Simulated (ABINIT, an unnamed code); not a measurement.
# LiTaO3 (R3c): G0W0 on several meshes in ABINIT, part 2 of 2

Wanted: mesh dependence and cost of G0W0 for LiTaO3 (R3c).

ABINIT 10.8.3; LDA and many-body steps on it, plane waves. Known limits of the many-body steps: not at the basis limit; no spin-orbit coupling; coarse k mesh.

So far. Step 4 (4×4×4): The gap on the mesh goes from 3.82 eV to 5.72 eV, a correction of +1.90 eV. Step 5 (Empty states on the mesh, 2×2×2 mesh, 254 bands): On this mesh the gap is 3.817 eV.

**7. 2×2×2**

This step: G0W0 on LDA, plane waves, norm-conserving pseudopotentials.

The input, run.abi:

```
acell 3*1.0 Angstrom
rprim 
  2.576999999999 1.487831643701 4.594333333300
  -2.576999999999 1.487831643701 4.594333333300
  -0.000000000000 -2.975663287402 4.594333333300
ntypat 3
znucl 3 73 8
natom 10
typat 1 1 2 2 3 3 3 3 3 3
xred 
  0.280800000000 0.280800000000 0.280800000000
  0.780800000000 0.780800000000 0.780800000000
  0.000900000000 0.000900000000 0.000900000000
  0.500900000000 0.500900000000 0.500900000000
  0.119270000000 0.363700000000 0.726430000000
  0.726430000000 0.119270000000 0.363700000000
  0.363700000000 0.726430000000 0.119270000000
  0.226430000000 0.863700000000 0.619270000000
  0.863700000000 0.619270000000 0.226430000000
  0.619270000000 0.226430000000 0.863700000000
pp_dirpath "pseudos"
pseudos "Li.upf, Ta.upf, O.upf"
ecut 36
ngkpt 2 2 2
nshiftk 1
shiftk 0 0 0
kptopt 1
chksymbreak 0
istwfk *1
occopt 1
irdwfk 1
optdriver 4
nband 232
gwcalctyp 0
ecutsigx 36
symsigma 1
nkptgw 1
kptgw 
  0.0000000000 0.0000000000 0.0000000000
bdgw 
  33 36
ecuteps 5.2
irdscr 1
ppmodel 1
indata_prefix "in"
outdata_prefix "out"
tmpdata_prefix "tmp"
```

Run with:

```console
> OMP_NUM_THREADS=1 mpirun -n 16 abinit run.abi > log
```

Numbers of over 12 decimals in the logs are rounded to 6 here.

The log of the run:

```text
.Version 10.8.3 of ABINIT. v10.8.2 released Aug 2026.

 Symmetries : space group R3 c (#161); Bravais hR (rhombohedral)
[... echo of the input left out ...]
== DATASET  1 ==================================================================
-   mpi_nproc: 16, omp_nthreads: 1 (-1 if OMP is not activated)

--- !DatasetInfo
iteration_state: {dtset: 1, }
dimensions: {natom: 10, nkpt: 4, mband: 232, nsppol: 1, nspinor: 1, nspden: 1, mpw: 7372, }
cutoff_energies: {ecut:  36.0, pawecutdg:  -1.0, }
electrons: {nelect:   6.80000000E+01, charge:   0.00000000E+00, occopt:   1.00000000E+00, tsmear:   1.00000000E-02, }

 SIGMA: Calculation of the GW corrections

 Based on a program developped by R.W. Godby, V. Olevano, G. Onida, and L. Reining.
 Incorporated in ABINIT by V. Olevano, G.-M. Rignanese, and M. Torrent.
.Using double precision arithmetic ; gwpc =  8

[... cell and pseudopotentials left out ...]
--------------------------------------------------------------------------------

 ==== K-mesh for the wavefunctions ====
 Number of points in the irreducible wedge :     4
[... list of points left out ...]
 Together with  6 symmetry operations and time-reversal symmetry
 yields     8 points in the full Brillouin Zone.

 ==== Q-mesh for screening function ====
 Number of points in the irreducible wedge :     4
[... list of points left out ...]
 Together with  6 symmetry operations and time-reversal symmetry
 yields     8 points in the full Brillouin Zone.

 vcoul_init : cutoff-mode = AUXILIARY_FUNCTION
 q-points for optical limit:   1
     1)      0.000010    0.000020    0.000030
 setmesh: FFT mesh size selected  =    60x   60x   60
          total number of points  =       216000

 Number of electrons calculated from density =   68.0000; Expected =   68.0000
[...]
number of k-points in IBZ                           4
 number of q-points in IBZ                           4
 number of symmetry operations                       6
 number of k-points in BZ                            8
 number of q-points in BZ                            8
 number of frequencies for dSigma/dE                 9
 frequency step for dSigma/dE [eV]                0.25
 number of omega for Sigma on real axis              0
 max omega for Sigma on real axis  [eV]           0.00
 zcut for avoiding poles [eV]                     0.10

 EPSILON^-1 parameters (SCR file):
 dimension of the eps^-1 matrix on file            405
 dimension of the eps^-1 matrix used               405
 number of plane-waves for wavefunctions          7325
 number of bands                                   232
 number of q-points in IBZ                           4
 number of frequencies                               2
 number of real frequencies                          1
 number of imag frequencies                          1

 matrix elements of self-energy operator (all in [eV])

 Perturbative Calculation

--- !SelfEnergy_ee
iteration_state: {dtset: 1, }
kpoint     : [   0.000,    0.000,    0.000, ]
spin       : 1
KS_gap     :    3.817
QP_gap     :    5.654
Delta_QP_KS:    1.837
data: !SigmaeeData |
     Band     E0 <VxcDFT>   SigX SigC(E0)      Z dSigC/dE  Sig(E)    E-E0       E
       33   3.889 -19.702 -24.396   4.522   0.784  -0.276 -19.837  -0.135   3.754
       34   3.889 -19.702 -24.396   4.522   0.784  -0.276 -19.837  -0.135   3.754
       35   7.706 -15.956  -9.774  -4.138   0.833  -0.201 -14.254   1.702   9.407
       36   7.706 -15.956  -9.774  -4.138   0.833  -0.201 -14.254   1.702   9.407

== END DATASET(S) ==============================================================
================================================================================

 -outvars: echo values of variables after computation  --------
           etotal      0.0000000000E+00
            nband         232
             nkpt           4
          spgroup         161
 [... the other variables as echoed above ...]

 Calculation completed.
```

Numbers from this step:

| Property | Result |
| --- | --- |
| G0W0 gap on the points computed | 5.653 eV |
| starting gap on the mesh | 3.817 eV |
| k of the valence top | 0, 0, 0 |
| k of the conduction bottom | 0, 0, 0 |
| Z at the valence top | 0.784 |
| Z at the conduction bottom | 0.833 |
| least direct G0W0 gap on the computed points | 5.653 eV |

Against G0W0 in ABINIT (4×4×4 mesh, 232 bands, screening to 141.5 eV, Godby-Needs plasmon pole), the gap moves by −0.067 eV.

**8. Side by side**

| run | mesh | bands | screening cutoff (eV) | DFT gap (eV) | gap on the mesh (eV) | direct (eV) | ε∞ used |
| --- | --- | --- | --- | --- | --- | --- | --- |
| 4×4×4 | 4×4×4 | 232 | 141.5 | 3.817 | 5.720 | 5.720 | 4.92 |
| 2×2×2 | 2×2×2 | 232 | 141.5 | 3.817 | 5.653 | 5.653 | 5.26 |

**9. Results**

| Property | Result |
| --- | --- |
| 4×4×4 | 5.720 eV |
| 2×2×2 | 5.653 eV |
| known limits | not at the basis limit; no spin-orbit coupling; coarse k mesh |

**Reading.** 2×2×2: −0.067 eV against 4×4×4. Bands and cutoff are finite, so the gap is not at the basis limit. The miss can reach some tenths of an eV and take either sign; the mesh is an error of its own. In the G0W0 runs levels were corrected at 1 k point alone, so a gap called «on the mesh» is the least over those, and an edge elsewhere would be missed. The many-body steps are scalar-relativistic: spin-orbit coupling is not in them.

[Paths, hosts, dates, memory and timing lines, banners, echoed tables and standing remarks are left out of the program output.]

[Logs are printed without paths, hosts, clocks, repeated set-up lines and the standing remarks that a program may print on its own settings, such as how far it seeks lower states.]

[Runs of the session that timed out or met a known fault of the program may be left out.]

[Hosts, paths, dates, database ids (printed as entryN), source tags and the programs' standing remarks are cut or masked in the printed files.]

[G0W0 gaps are taken among the corrected bands and points alone; a level outside them can change the order at an edge.]

[Where the unnamed code stands beside ABINIT at settings called matched, ABINIT's density can come from a denser mesh and the files from another edition; pairs whose starting gaps differed by over 0.03 eV were left out, so agreement reads better than it is.]
